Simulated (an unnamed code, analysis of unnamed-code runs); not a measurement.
**A defect in a sheet: F_Br-Bi_Mg in monolayer MgBr2**

We look for the structure, spin, formation energy and gap states of neutral F_Br-Bi_Mg in monolayer MgBr2. Model: a cell of 27 host atoms with 1 Br and 1 Mg taken out and 1 F and 1 Bi put in.

Program: the unnamed code. Level of theory: plane-wave PAW DFT, PBE; supercells relaxed in a periodic cell with vacuum, the primitive cell and the final single points with the Coulomb interaction cut along the normal. Results are calculated unless marked as measured.

The database entry behind the starting cell has ideal inner coordinates that were not refined, so it need not match the best structure at ambient conditions.

## (1) Starting point

The cell holds 27 atoms: 8 Mg, 17 Br, 1 F and 1 Bi. Its edges and angles: a = 11.641 Å, b = 11.641 Å, c = 33.000 Å, α = 90.0°, β = 90.0°, γ = 120.0°. It derives from MgBr2 (MgBr2 monolayer (from P-3m1)), repeated 3×3×1. Vacuum lies along c. Nearest the centre at fractional (0.667, 0.500, 0.476): F15 at 1.33 Å, Bi22 at 1.37 Å, Br23 at 3.00 Å, Br26 at 3.00 Å, Br24 at 3.05 Å, Br27 at 3.05 Å, Mg10 at 3.07 Å, Mg13 at 3.07 Å.

As a file:

```xyz
27
Lattice="11.6413 0.0000 0.0000 -5.8206 10.0817 0.0000 0.0000 0.0000 33.0000" Properties=species:S:1:pos:R:3
Mg    0.0000    2.2404   16.5000
Br    0.0000    0.0000   18.0081
Br    1.9402    1.1202   14.9919
Mg   -1.9402    5.6009   16.5000
Br   -1.9402    3.3606   18.0081
Br    0.0000    4.4807   14.9919
Mg   -3.8804    8.9615   16.5000
Br   -3.8804    6.7211   18.0081
Br   -1.9402    7.8413   14.9919
Mg    3.8804    2.2404   16.5000
Br    3.8804    0.0000   18.0081
Br    5.8206    1.1202   14.9919
Mg    1.9402    5.6009   16.5000
Br    1.9402    3.3606   18.0081
F     3.8804    4.4807   14.9919
Mg    0.0000    8.9615   16.5000
Br    0.0000    6.7211   18.0081
Br    1.9402    7.8413   14.9919
Mg    7.7609    2.2404   16.5000
Br    7.7609    0.0000   18.0081
Br    9.7011    1.1202   14.9919
Bi    5.8206    5.6009   16.5000
Br    5.8206    3.3606   18.0081
Br    7.7609    4.4807   14.9919
Mg    3.8804    8.9615   16.5000
Br    3.8804    6.7211   18.0081
Br    5.8206    7.8413   14.9919
```

The cell's shortest repeat is 11.6 Å.

## (2) The perfect sheet

One layer is cut from the bulk crystal and relaxed, atoms and in-plane cell, with the Coulomb interaction cut along the normal so that the layer doesn't feel its images.

Contents of cell/input.yaml:

```yaml
crystal:
  lattice:
    - [3.81, 0.0, 0.0]
    - [-1.905, 3.299557, 0.0]
    - [0.0, 0.0, 27.13]
  atoms:
    - { symbol: Mg, position: [0.3333333, 0.6666667, 0.5] }
    - { symbol: Br, position: [0.0, 0.0, 0.5576852] }
    - { symbol: Br, position: [0.6666667, 0.3333333, 0.4423148] }
  periodic: [true, true, false]
basis:
  ecutwfc: 420
  xc_grid: 2
hamiltonian:
  xc: pbe
kpoints:
  mp_grid: { grid: [10, 10, 1] }
scf:
  occupations: { method: fermi_dirac, width: 0.02 }
  max_iter: 60
relax:
  f_tol: 0.005
  max_steps: 60
  cell: {}
output:
  forces: true
checkpoint:
  write: "../cell.run"
  compress: false
  write_wavefunctions: false
  write_every: 100000
```

The run is started by

```sh
$ dft run input.yaml --threads 4 --pin off --max-ram 15073MiB --backend cpu --events-out ev --progress --plain --runs-dir out
```

Numbers of over 12 decimals in the logs are rounded to 6 here.

Output:

```text
[... repeated set-up lines and file paths are left out, and long positions are rounded to six places ...]
Warning: crystal.periodic: the lattice vector that does not repeat stood 0.000° off the slab's normal, 27.130 Å along it as the deck builds it. [...]
crystal.periodic: the lattice vector that does not repeat stood 0.000° off the slab's normal, 27.130 Å along it as the deck builds it. [...]
Engine: dft, aarch64-unknown-linux-gnu
Pseudopotentials: kind: paw
Pseudopotential: Mg, paw, valence charge 10, recommended cutoff 420 eV (normal), Mg.paw
Pseudopotential: Br, paw, valence charge 7, recommended cutoff 420 eV (normal), Br.paw
Functional definition: PBE
  parameter kappa = 0.804
  parameter beta = 0.066725
  exchange = pbe_x(kappa = kappa, mu = beta*pi^2/3)
  correlation = pbe_c(beta = beta)
Crystal: 3 atoms, lattice volume = 377.894 Å³
Basis set: ecut = 420 eV, 7409 PW (Γ), exchange–correlation on 54×54×432 points (8 copies of the dense FFT grid, shifted against one another)
Bands: 16, of which v1, the nominal top of the filled ones, is band 12 counted from 1 (11 counted from 0)
Symmetry: 12 space group operations
Space group: P-3m1 (ITA 164), of the structure as read, at distance tolerance 7.2e-5 Å
k-points: 14 of 100
Non-local potential: Mg, projectors of the file, l = 0: 3, l = 1: 2, l = 2: 1
Non-local potential: Br, projectors of the file, l = 0: 2, l = 1: 2, l = 2: 2
PAW form: soft (Blöchl's): semilocal exchange-correlation on the pseudo side does not see the compensation charge
PAW one-centre angular grid: Mg, 110 points (default); XC on 64 Gauss nodes
PAW one-centre angular grid: Br, 110 points (default); XC on 64 Gauss nodes
Initial density: superposition of atomic densities (neutral atoms: chi_scale 0, normalization atom), corrected by the library's trained network
Initial wavefunctions: pseudopotential atomic-orbital guess
Functional: x = pbe(κ = 0.804, μ = 0.219515), c = pbe(β = 0.066725)
SCF iter   1: F=—  HF=-7494.665970 eV  |F-HF|=—  |Δ(HF+E_count)|=         —  Δρ=3.38e-4  dr2=1.14e-3  ethr=1.77e-3  ⟨swp⟩=16.9  Hψ=2343  notcnv=0
preconditioner: auto → none  [insulator: Δε(μ)=4.709 eV  Ē_g=11.515 eV  σ=0.020 eV  W_gap=1.00  n_scr=16 (ndim 8)  ℏωp=7.6 eV  f_vac=0.764  D(μ)=0.00/eV (n_scr^D=0)  ε∞_Penn≈1.4]
SCF iter   2: F=—  HF=-7494.668142 eV  |F-HF|=—  |Δ(HF+E_count)|=   2.17e-3  Δρ=3.19e-4  dr2=1.57e-3  ethr=4.74e-6  ⟨swp⟩=3.9  Hψ=757  notcnv=0
SCF iter   3: F=—  HF=-7494.667812 eV  |F-HF|=—  |Δ(HF+E_count)|=   3.30e-4  Δρ=1.25e-4  dr2=8.13e-5  ethr=4.74e-6  ⟨swp⟩=2.0  Hψ=352  notcnv=0
SCF iter   4: F=—  HF=-7494.668004 eV  |F-HF|=—  |Δ(HF+E_count)|=   1.92e-4  Δρ=3.51e-5  dr2=1.01e-5  ethr=3.39e-7  ⟨swp⟩=3.4  Hψ=498  notcnv=0
[...]
relax step   2: F+E_penalty+E_count = -7494.67514759 eV  Δ(F+E_penalty+E_count) = -7.138e-3 eV  max|allowed force component| = 2.498e-1 eV/Å  Δτ_max = 0.0929 Å  P = +0.660 N/m  Ω = 388.485 Å³  energy of the carried Pulay correction = -1.354e-4 eV  fix = [c, alpha, beta]  reactions: c +0.000 N/m  (6 SCF iters, dr2 threshold 3.00e-7 eV, accepted)
[...]
relax step   5: F+E_penalty+E_count = -7494.68636240 eV  Δ(F+E_penalty+E_count) = -4.874e-4 eV  max|allowed force component| = 1.056e-3 eV/Å  Δτ_max = 0.0030 Å  P = +0.018 N/m  Ω = 391.994 Å³  energy of the carried Pulay correction = -1.794e-4 eV  fix = [c, alpha, beta]  reactions: c +0.000 N/m  (5 SCF iters, dr2 threshold 4.73e-8 eV, accepted)
[...]
relax step   6: F+E_penalty+E_count = -7494.68652182 eV  Δ(F+E_penalty+E_count) = -1.594e-4 eV  max|allowed force component| = 1.111e-3 eV/Å  Δτ_max = 0.0000 Å  P = +0.016 N/m  Ω = 391.994 Å³  fix = [c, alpha, beta]  reactions: c +0.000 N/m  stress off target by 1.64e-2 N/m on what of the cell is left free  SCF on the basis re-selected at this cell (its energy is not comparable with the rows above)  (6 SCF iters)
basis re-selected at this cell: Δ(F+E_penalty+E_count) = -1.594e-4 eV, ΔP = -0.002 N/m vs the last step (what re-selecting the basis moved, of the pressure what is left beyond the Pulay correction that the steps carried, after the strain that the cell walked [...]
SCF converged after 6 iterations
Free energy (F): -7494.686522 eV
Harris-Foulkes:  -7494.686522 eV  (|F-HF|=4.56e-9)
Internal energy: -7494.686522 eV  (E = F + TS)
E sigma→0 (E₀):  -7494.686522 eV
Fermi energy:    -5.018149 eV
--- Per-component energies (eV) ---
  E_band       = -639.875199
  E_kinetic    = 343.265792
  E_local      = -26324.081753  (includes V_loc(G=0)·N_el)
  E_nonlocal   = 235.972133
  E_hartree    = 12701.255157
  E_xc         = -558.434280
  E_vxc        = -245.096966  (∫ρ·V_xc dr)
  E_paw        = -4786.289822  (= ΣΔE_a)
  E_vpaw       = -52.444715  (= ΣTr[D̂ρ^β])
  E_aug_tail   = -0.000007  (compensation charges beyond the density's cutoff)
  E_ewald      = 10893.626258
  E_smearing   = -0.000000  (= −TS)
  E_closure    = -0.000000  (closes the sum)
  Σ components = -7494.686522   (vs F -7494.686522, Δ=0.00e0)
--- Forces (eV/Å), atoms counted from 1 ---
  atom   1  Mg     0.00000000     0.00000000     0.00000000
  atom   2  Br     0.00000000    -0.00000000    -0.00111107
  atom   3  Br     0.00000000     0.00000000     0.00111107
  max |Σ_I F_I| component: 0.00e0 eV/Å
--- 2D stress c σ (N/m, compression-positive) ---
        0.016415       0.000000      -0.000000
       -0.000000       0.016415      -0.000000
       -0.000000      -0.000000       0.000000
  P = ½ c Tr σ = 0.0164 N/m
--- Relaxed structure (5 steps of the walk, 5 accepted, 1 SCFs on fresh bases) ---
  F+E_penalty+E_count = -7494.68652182 eV   max|allowed force component| = 1.111e-3 eV/Å   (the final SCF, on the basis selected at the relaxed cell)
  cell:  # Å, volume = 391.9941 Å³
    - [3.880431, 0.0, 0]
    - [-1.940216, 3.360552, 0]
    - [0, 0, 30.059997904]
  atoms:
    - { symbol: Mg, position: [0.333333, 0.666667, 0.451264] }
    - { symbol: Br, position: [-1.1046907187766555e-18, 0, 0.501435] }
    - { symbol: Br, position: [0.666667, 0.333333, 0.401093] }
```

It took 8.2 s on 4 threads of Arm Neoverse V1, shared host; peak memory 0.61 GiB; 29 s of CPU time.

The in-plane vectors went from 3.810 and 3.810 Å, as in the bulk, to 3.880 and 3.880 Å; the layer is 3.02 Å thick between its outer atoms.

## (3) Does the sheet stay flat and symmetric?

The defect-free supercell is relaxed from atoms displaced by 0.08 Å at random. A buckling or a charge-density wave of the sheet itself would otherwise be counted to the defect.

Contents of pristine.relax/input.yaml:

```yaml
crystal:
  lattice:
    - [11.6412933903, 0.0, 0.0]
    - [-5.8206466952, 10.0816558089, 0.0]
    - [0.0, 0.0, 15.0]
  atoms:
    - { symbol: Mg, position: [0.1111111111, 0.2222222222, 0.5] }
    - { symbol: Br, position: [0.0, 0.0, 0.6005422837] }
    - { symbol: Br, position: [0.2222222222, 0.1111111111, 0.3994577163] }
    - { symbol: Mg, position: [0.1111111111, 0.5555555556, 0.5] }
[... 17 atom lines left out ...]
    - { symbol: Mg, position: [0.7777777778, 0.5555555556, 0.5] }
    - { symbol: Br, position: [0.6666666667, 0.3333333333, 0.6005422837] }
    - { symbol: Br, position: [0.8888888889, 0.4444444444, 0.3994577163] }
    - { symbol: Mg, position: [0.7777777778, 0.8888888889, 0.5] }
    - { symbol: Br, position: [0.6666666667, 0.6666666667, 0.6005422837] }
    - { symbol: Br, position: [0.8888888889, 0.7777777778, 0.3994577163] }
basis:
  ecutwfc: 420
  xc_grid: 2
hamiltonian:
  xc: pbe
kpoints:
  mp_grid: { grid: [2, 2, 1] }
scf:
  occupations: { method: fermi_dirac, width: 0.01 }
  max_iter: 60
output:
  forces: true
relax:
  f_tol: 0.015
  max_steps: 100
  random_displacement: { amplitude: 0.08, seed: 10008 }
```

Output:

```text
[...]
Crystal: 27 atoms, lattice volume = 1760.453 Å³
Basis set: ecut = 420 eV, 34449 PW (Γ), exchange–correlation on 160×160×216 points (8 copies of the dense FFT grid, shifted against one another)
Bands: 135, of which v1, the nominal top of the filled ones, is band 108 counted from 1 (107 counted from 0)
Symmetry: 1 space group operations
k-points: 4
[...]
SCF iter   1: F=—  HF=-67451.872380 eV  |F-HF|=—  |Δ(HF+E_count)|=         —  Δρ=4.79e-4  dr2=4.86e-3  ethr=1.77e-3  ⟨swp⟩=9.5  Hψ=2757  notcnv=0  defer=48
[...]
SCF iter   6: F=-67451.882309 eV  HF=-67451.882309 eV  |F-HF|=2.76e-8  |Δ(HF+E_count)|=   5.51e-8  Δρ=1.69e-6  dr2=6.72e-8  ethr=5.58e-10  ⟨swp⟩=2.0  Hψ=1710  notcnv=0
SCF 1 converged in 6 iterations: F = -67451.882309 eV  dr2 = 6.72e-8
[...]
- { symbol: Mg, position: [0.108936, 0.555109, 0.500377] }
    - { symbol: Br, position: [-0.002194, 0.332870, 0.600848] }
    - { symbol: Br, position: [0.220077, 0.444048, 0.399828] }
    - { symbol: Mg, position: [0.109000, 0.888434, 0.500266] }
    - { symbol: Br, position: [-0.002215, 0.666210, 0.600810] }
    - { symbol: Br, position: [0.220088, 0.777276, 0.399791] }
    - { symbol: Mg, position: [0.442277, 0.221745, 0.500165] }
    - { symbol: Br, position: [0.331222, -0.000433, 0.600768] }
    - { symbol: Br, position: [0.553404, 0.110601, 0.399699] }
    - { symbol: Mg, position: [0.442310, 0.555122, 0.500328] }
[...]
- { symbol: Mg, position: [0.442330, 0.888413, 0.500299] }
[...]
- { symbol: Mg, position: [0.775633, 0.221784, 0.500227] }
[...]
- { symbol: Mg, position: [0.775594, 0.555087, 0.500209] }
    - { symbol: Br, position: [0.664465, 0.332857, 0.600717] }
    - { symbol: Br, position: [0.886775, 0.444017, 0.399737] }
    - { symbol: Mg, position: [0.775712, 0.888467, 0.500241] }
    - { symbol: Br, position: [0.664574, 0.666236, 0.600780] }
    - { symbol: Br, position: [0.886793, 0.777340, 0.399712] }
[key lines of the parts left out:]
SCF converged after 5 iterations
Free energy (F): -67452.175421 eV
Fermi energy:    -0.977989 eV
```

Elapsed: 54 s, on 4 threads; peak memory 4.1 GiB.

A first try of the k-points missed the dense mesh's energy by 27 meV an atom, so the mesh was refined. At a 2×2×1 Γ-centred mesh the symmetric supercell lies within 1 meV an atom of the primitive cell's dense mesh.

It returns to the energy of the symmetric cell, so the symmetric sheet is kept as the host.

## (4) Band edges against the vacuum level

With the interaction cut along the normal, the potential far from the sheet is the zero of energy, so band edges and defect states of different cells share one scale, as long as a cell has no dipole along the normal.

Contents of host/input.yaml:

```yaml
crystal:
  lattice:
    - [3.8804311301, 0.0, 0.0]
    - [-1.9402155651, 3.3605519363, 0.0]
    - [0.0, 0.0, 33.0]
  atoms:
    - { symbol: Mg, position: [0.3333333333, 0.6666666667, 0.5] }
    - { symbol: Br, position: [0.0, 0.0, 0.5457010381] }
    - { symbol: Br, position: [0.6666666667, 0.3333333333, 0.4542989619] }
  periodic: [true, true, false]
basis:
  ecutwfc: 420
  xc_grid: 2
hamiltonian:
  xc: pbe
kpoints:
  mp_grid: { grid: [6, 6, 1] }
  band_path: { path: [VBM, CBM], npoints: 1 }
scf:
  occupations: { method: fixed }
  max_iter: 60
output:
  forces: true
  eigenvalues: true
  write_potential: true
  volumetric_format: npy
```

Output:

```text
[...]
Crystal: 3 atoms, lattice volume = 430.333 Å³
Basis set: ecut = 420 eV, 8499 PW (Γ), exchange–correlation on 54×54×450 points (8 copies of the dense FFT grid, shifted against one another)
Bands: 16, of which v1, the nominal top of the filled ones, is band 12 counted from 1 (11 counted from 0)
Symmetry: 12 space group operations
[...]
k-points: 7 of 36
[...]
SCF iter   1: F=—  HF=-7494.684855 eV  |F-HF|=—  |Δ(HF+E_count)|=         —  Δρ=2.90e-4  dr2=4.79e-4  ethr=1.77e-3  ⟨swp⟩=8.1  Hψ=776  notcnv=0  defer=14
[...]
SCF iter   7: F=-7494.686160 eV  HF=-7494.686160 eV  |F-HF|=3.46e-9  |Δ(HF+E_count)|=   1.73e-8  Δρ=8.08e-7  dr2=5.57e-9  ethr=4.17e-10  ⟨swp⟩=27.4  Hψ=1496  notcnv=0
SCF 1 converged in 7 iterations: F = -7494.686160 eV  dr2 = 5.57e-9
[...]
NSCF: frozen V_eff on 7 k-points
[...]
SCF converged after 7 iterations
Free energy (F): -7494.686160 eV
[...]
Internal energy: -7494.686160 eV  (E = F + TS)
E sigma→0 (E₀):  -7494.686160 eV
Fermi energy:    -7.415013 eV
[...]
--- Forces (eV/Å), atoms counted from 1 ---
  atom   1  Mg     0.00000000     0.00000000     0.00000000
  atom   2  Br     0.00000000     0.00000000    -0.00133494
  atom   3  Br    -0.00000000    -0.00000000     0.00133494
  max |Σ_I F_I| component: 9.25e-18 eV/Å
--- Band table (eV; the first three rows and the last of 7) ---
[...]
[... further k-points left out ...]
  ° read free of the cell's end (the report's vacuum.weakly_bound_levels)
```

The job ended after 2.6 s (4 threads; peak memory 0.57 GiB; 8.7 s of CPU time).

The band edges were searched for over the zone, on the density of this mesh. The valence top lies 7.42 eV and the conduction bottom 2.65 eV below the vacuum level: a gap of 4.77 eV.

[end of part 1 of 3]

[Logs are printed without paths, hosts, clocks, repeated set-up lines and the standing remarks that a program may print on its own settings, such as how far it seeks lower states.]

[Hosts, paths, dates, database ids (printed as entryN), source tags and the programs' standing remarks are cut or masked in the printed files.]

[Maps of the electrostatic potential energy from the unnamed code leave out the sawtooth potential of an applied field or a dipole correction, so their vacuum need not be flat.]
